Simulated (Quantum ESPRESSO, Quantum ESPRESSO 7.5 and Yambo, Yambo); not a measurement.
**A GW chain in Yambo: RbCl (Pm-3m)**

Aim: the G0W0 gap of RbCl (Pm-3m) on LDA, step by step.

Program: Quantum ESPRESSO 7.5 and Yambo 5.3.0. Level of theory: LDA and many-body steps on it, plane waves. Results are calculated unless marked as measured.

Most raw output is cut from this account.

## (1) The structure

Symmetry: Pm-3m, No. 221, cubic system. The conventional cell has a = 3.936 Å, b = 3.936 Å, c = 3.936 Å, α = 90.00°, β = 90.00°, γ = 90.00°. Nearest to Rb lie 8 Cl at 3.41 Å. Nearest to Cl lie 8 Rb at 3.41 Å. Farther neighbours and most contacts between anions are not listed.

The cell and positions are those that the Materials Project relaxed with its own functionals (PBE, PBE+U or r2SCAN), kept fixed. This is not the form that RbCl usually takes at ambient conditions.

## (2) Ground state

This step: Quantum ESPRESSO 7.5; DFT, LDA, plane waves, norm-conserving pseudopotentials.

The ground-state density comes first.

Input file pw.in:

```
&control
  calculation = 'scf'
  prefix = 'x'
  outdir = 'o'
  pseudo_dir = 'pseudo'
/
&system
  ibrav = 0
  nat = 2
  ntyp = 2
  ecutwfc = 48.0
  nbnd = 13
  force_symmorphic = .true.
/
&electrons
  conv_thr = 1e-10
  electron_maxstep = 80
  mixing_beta = 0.5
/
ATOMIC_SPECIES
  Rb 85.468 Rb.upf
  Cl 35.45 Cl.upf
CELL_PARAMETERS angstrom
  3.9359705100 0.0000000000 0.0000000000
  0.0000000000 3.9359705100 0.0000000000
  0.0000000000 0.0000000000 3.9359705100
ATOMIC_POSITIONS crystal
  Rb 0.0000000000 0.0000000000 0.0000000000
  Cl 0.5000000000 0.5000000000 0.5000000000
K_POINTS automatic
  6 6 6 0 0 0
```

The run is started by

```sh
> OMP_NUM_THREADS=1 mpirun -n 4 pw.x -nk 4 -in pw.in > pw.out
```

Wall time 3.1 s (4 MPI ranks of Arm Neoverse V1, shared host); peak memory 0.25 GiB; 12 s of CPU time.

Numbers from this step:

- total energy: -1187.7845 eV
- gap: 4.524 eV
- k of the valence top: 0, -0.5, -0.5
- k of the conduction bottom: 0, 0, 0
- least direct gap: 4.620 eV

The gap is indirect, with the least direct gap 0.10 eV higher.

## (3) Bands along the symmetry lines

The cheap functional maps the bands first; the places of the edges decide which points the dearer methods must see.

Input file pw.in:

```
&control
  calculation = 'bands'
  prefix = 'x'
  outdir = 'o'
  pseudo_dir = 'pseudo'
/
&system
  ibrav = 0
  nat = 2
  ntyp = 2
  ecutwfc = 48.0
  nbnd = 14
  force_symmorphic = .true.
/
&electrons
  conv_thr = 1e-9
  electron_maxstep = 80
  diago_full_acc = .true.
  diago_thr_init = 5e-6
/
ATOMIC_SPECIES
  Rb 85.468 Rb.upf
  Cl 35.45 Cl.upf
CELL_PARAMETERS angstrom
  3.9359705100 0.0000000000 0.0000000000
  0.0000000000 3.9359705100 0.0000000000
  0.0000000000 0.0000000000 3.9359705100
ATOMIC_POSITIONS crystal
  Rb 0.0000000000 0.0000000000 0.0000000000
  Cl 0.5000000000 0.5000000000 0.5000000000
K_POINTS crystal
  50
  0.00000000 0.00000000 0.00000000 1
  0.00000000 0.06250000 0.00000000 1
  0.00000000 0.12500000 0.00000000 1
  0.00000000 0.18750000 0.00000000 1
  0.00000000 0.25000000 0.00000000 1
  0.00000000 0.31250000 0.00000000 1
  0.00000000 0.37500000 0.00000000 1
  0.00000000 0.43750000 0.00000000 1
  0.00000000 0.50000000 0.00000000 1
  0.06250000 0.50000000 0.00000000 1
  0.12500000 0.50000000 0.00000000 1
  0.18750000 0.50000000 0.00000000 1
  0.25000000 0.50000000 0.00000000 1
  0.31250000 0.50000000 0.00000000 1
  0.37500000 0.50000000 0.00000000 1
  0.43750000 0.50000000 0.00000000 1
  0.50000000 0.50000000 0.00000000 1
  0.43750000 0.43750000 0.00000000 1
  0.37500000 0.37500000 0.00000000 1
  0.31250000 0.31250000 0.00000000 1
  0.25000000 0.25000000 0.00000000 1
  0.18750000 0.18750000 0.00000000 1
  0.12500000 0.12500000 0.00000000 1
  0.06250000 0.06250000 0.00000000 1
  0.00000000 0.00000000 0.00000000 1
  0.06250000 0.06250000 0.06250000 1
  0.12500000 0.12500000 0.12500000 1
  0.18750000 0.18750000 0.18750000 1
  0.25000000 0.25000000 0.25000000 1
  0.31250000 0.31250000 0.31250000 1
  0.37500000 0.37500000 0.37500000 1
  0.43750000 0.43750000 0.43750000 1
  0.50000000 0.50000000 0.50000000 1
  0.43750000 0.50000000 0.43750000 1
  0.37500000 0.50000000 0.37500000 1
  0.31250000 0.50000000 0.31250000 1
  0.25000000 0.50000000 0.25000000 1
  0.18750000 0.50000000 0.18750000 1
  0.12500000 0.50000000 0.12500000 1
  0.06250000 0.50000000 0.06250000 1
  0.00000000 0.50000000 0.00000000 1
  0.50000000 0.50000000 0.50000000 1
  0.50000000 0.50000000 0.43750000 1
  0.50000000 0.50000000 0.37500000 1
  0.50000000 0.50000000 0.31250000 1
  0.50000000 0.50000000 0.25000000 1
  0.50000000 0.50000000 0.18750000 1
  0.50000000 0.50000000 0.12500000 1
  0.50000000 0.50000000 0.06250000 1
  0.50000000 0.50000000 0.00000000 1
```

It took 2.9 s on 4 MPI ranks; peak memory 0.24 GiB; 11 s of CPU time.

Numbers from this step:

```yaml
gap: 4.524 eV
k_of_the_valence_top: 0.5, 0.5, 0
k_of_the_conduction_bottom: 0, 0, 0
least_direct_gap: 4.620 eV
```

The gap is 4.524 eV, as in the run before at this level.

Electronic bands along the path, in eV, zero at the top of the highest filled band; v1 is the highest filled band, c1 the lowest empty one:

| point | v4 | v3 | v2 | v1 | c1 | c2 | c3 | c4 |
| --- | --- | --- | --- | --- | --- | --- | --- | --- |
| Γ | -8.39 | -0.10 | -0.10 | -0.10 | 4.52 | 5.93 | 5.93 | 10.83 |
| halfway | -8.36 | -0.95 | -0.15 | -0.15 | 5.87 | 6.42 | 7.15 | 10.53 |
| X | -8.32 | -1.61 | -0.21 | -0.21 | 7.29 | 7.81 | 7.97 | 9.49 |
| halfway | -8.29 | -1.24 | -0.57 | -0.11 | 6.63 | 7.29 | 8.85 | 9.41 |
| M | -8.27 | -0.86 | -0.86 | 0.00 | 5.84 | 6.64 | 8.64 | 8.64 |
| halfway | -8.32 | -0.95 | -0.55 | -0.13 | 6.37 | 6.96 | 8.04 | 9.51 |
| Γ | -8.39 | -0.10 | -0.10 | -0.10 | 4.52 | 5.93 | 5.93 | 10.83 |
| halfway | -8.50 | -0.73 | -0.67 | -0.67 | 7.37 | 8.08 | 8.08 | 8.65 |
| R | -8.73 | -1.27 | -1.27 | -1.27 | 9.31 | 9.31 | 9.31 | 9.53 |
| halfway | -8.53 | -1.14 | -0.79 | -0.48 | 7.45 | 7.85 | 8.09 | 9.24 |
| X | -8.32 | -1.61 | -0.21 | -0.21 | 7.29 | 7.81 | 7.97 | 9.49 |
| jump to R | -8.73 | -1.27 | -1.27 | -1.27 | 9.31 | 9.31 | 9.31 | 9.53 |
| halfway | -8.51 | -1.07 | -1.07 | -0.71 | 7.20 | 8.06 | 8.71 | 8.71 |
| M | -8.27 | -0.86 | -0.86 | 0.00 | 5.84 | 6.64 | 8.64 | 8.64 |

## (4) Empty states on the mesh, 4×4×4 mesh, 97 bands

The sums over transitions need many empty states on a uniform mesh; this step solves for them.

Input file pw.in:

```
&control
  calculation = 'nscf'
  prefix = 'x'
  outdir = 'o'
  pseudo_dir = 'pseudo'
/
&system
  ibrav = 0
  nat = 2
  ntyp = 2
  ecutwfc = 48.0
  nbnd = 97
  force_symmorphic = .true.
/
&electrons
  conv_thr = 1e-9
  electron_maxstep = 80
  diago_full_acc = .true.
  diago_thr_init = 5e-6
/
ATOMIC_SPECIES
  Rb 85.468 Rb.upf
  Cl 35.45 Cl.upf
CELL_PARAMETERS angstrom
  3.9359705100 0.0000000000 0.0000000000
  0.0000000000 3.9359705100 0.0000000000
  0.0000000000 0.0000000000 3.9359705100
ATOMIC_POSITIONS crystal
  Rb 0.0000000000 0.0000000000 0.0000000000
  Cl 0.5000000000 0.5000000000 0.5000000000
K_POINTS automatic
  4 4 4 0 0 0
```

It took 6 s on 4 MPI ranks; peak memory 0.3 GiB.

Numbers from this step:

```yaml
gap: 4.524 eV
k_of_the_valence_top: 0, -0.5, -0.5
k_of_the_conduction_bottom: 0, 0, 0
least_direct_gap: 4.620 eV
k_points_computed: 10
lowest_point_of_the_top_converged_band_above_the_valence_top: 68.8368 eV
```

On this mesh the gap is 4.524 eV.

## (5) Conversion and set-up

This step: Yambo 5.3.0; conversion and set-up on LDA, plane waves, norm-conserving pseudopotentials.

The states are converted to the many-body program's format and the q mesh is built.

The run is started by

```sh
> (cd o/x.save; p2y > p2y.log; mv SAVE ../..); yambo > setup.log
```

## (6) Screening and self-energy, 4×4×4 mesh, 97 bands, screening to 122.5 eV

G0W0 replaces the xc potential by the self-energy, built once from these orbitals. Only a window of levels is corrected, while the sums run over the empty bands that the input names.

This step: G0W0 on LDA, plane waves, norm-conserving pseudopotentials.

Input file gw1.in:

```
HF_and_locXC
gw0
dyson
ppa
em1d
rim_cut
RandQpts= 1000000
RandGvec= 1 RL
EXXRLvcs= 48 Ry
VXCRLvcs= 192 Ry
Chimod= "HARTREE"
% BndsRnXp
 1 | 97 |
%
NGsBlkXp= 9 Ry
% LongDrXp
 1 | 1 | 1 |
%
% GbndRnge
 1 | 97 |
%
DysSolver= "n"
ExtendOut
PPAPntXp= 27.21138 eV
% QPkrange
 1 | 10 | 3 | 12 |
%
```

The run is started by

```sh
> OMP_NUM_THREADS=1 mpirun -n 4 yambo -F gw1.in -J gw1 -C gw1 > gw1.log
```

This step gave:

| Quantity | Value |
| --- | --- |
| G0W0 gap on the mesh | 7.541 eV |
| starting gap on the mesh | 4.524 eV |
| k of the valence top | 0, -0.5, -0.5 |
| k of the conduction bottom | 0, 0, 0 |
| least direct G0W0 gap on the computed points | 7.638 eV |
| Z at the valence top | 0.8079 |
| Z at the conduction bottom | 0.8666 |

The gap on the mesh goes from 4.52 eV to 7.54 eV, a correction of +3.02 eV.

Limits: finite bands, cutoff and mesh; no spin-orbit coupling; coarse k mesh. v1 is the top filled band, c1 the lowest empty one. Levels before and after the correction, in eV, zero at the valence-band top of each column:

|  | conduction bottom | valence top |
| --- | --- | --- |
| Kohn-Sham | 4.52 | 0.00 |
| G0W0 | 7.54 | 0.00 |

|  | level | energy (eV) |
| --- | --- | --- |
| Kohn-Sham | Γ v3-v1 | -0.097 |
| Kohn-Sham | Γ c1 | 4.524 |
| Kohn-Sham | Γ c2-c3 | 5.928 |
| Kohn-Sham | (0 -0.5 -0.5) v3-v2 | -0.864 |
| Kohn-Sham | (0 -0.5 -0.5) v1 | 0.000 |
| Kohn-Sham | (0 -0.5 -0.5) c1 | 5.838 |
| Kohn-Sham | (0 -0.5 -0.5) c2 | 6.638 |
| Kohn-Sham | (0 -0.5 -0.5) c3 | 8.638 |
| G0W0 | Γ v3-v1 | -0.097 |
| G0W0 | Γ c1 | 7.541 |
| G0W0 | Γ c2-c3 | 9.166 |
| G0W0 | (0 -0.5 -0.5) v3-v2 | -1.001 |
| G0W0 | (0 -0.5 -0.5) v1 | 0.000 |
| G0W0 | (0 -0.5 -0.5) c1 | 9.045 |
| G0W0 | (0 -0.5 -0.5) c2 | 9.913 |
| G0W0 | (0 -0.5 -0.5) c3 | 12.231 |

## (7) Where the time went

Times are wall times on the hardware named with each run, good to a factor of about two.

| step | time | memory (GiB) |
| --- | --- | --- |
| ground state | 3.1 s | 0.25 |
| bands along the symmetry lines | 2.9 s | 0.24 |
| empty states on the mesh | 6 s | 0.3 |

## (8) Outcome

```
LDA gap              : 4.52 eV, indirect
G0W0 gap on the mesh : 7.54 eV
GW settings          : 4×4×4 mesh, 97 bands, screening to 122.5 eV, Godby-Needs plasmon pole
known limits         : not at the basis limit; no spin-orbit coupling; coarse k mesh
```

G0W0 moves the gap on the mesh from 4.52 eV to 7.54 eV (+3.02 eV), with Z of 0.81 and 0.87 at the edges. The dearest step here is «screening and self-energy». Bands and cutoff are finite, so the gap is not at the basis limit. The miss can reach some tenths of an eV and take either sign; the mesh is an error of its own. The 4×4×4 mesh is coarse for this cell, which bears on the long-range parts of exchange and screening. The many-body steps are scalar-relativistic: spin-orbit coupling is not in them.

[Paths, hosts, dates, memory and timing lines, banners, echoed tables and standing remarks are left out of the program output.]

[Logs are printed without paths, hosts, clocks, repeated set-up lines and the standing remarks that a program may print on its own settings, such as how far it seeks lower states.]

[Runs of the session that timed out or met a known fault of the program may be left out.]

[Hosts, paths, dates, database ids (printed as entryN), source tags and the programs' standing remarks are cut or masked in the printed files.]
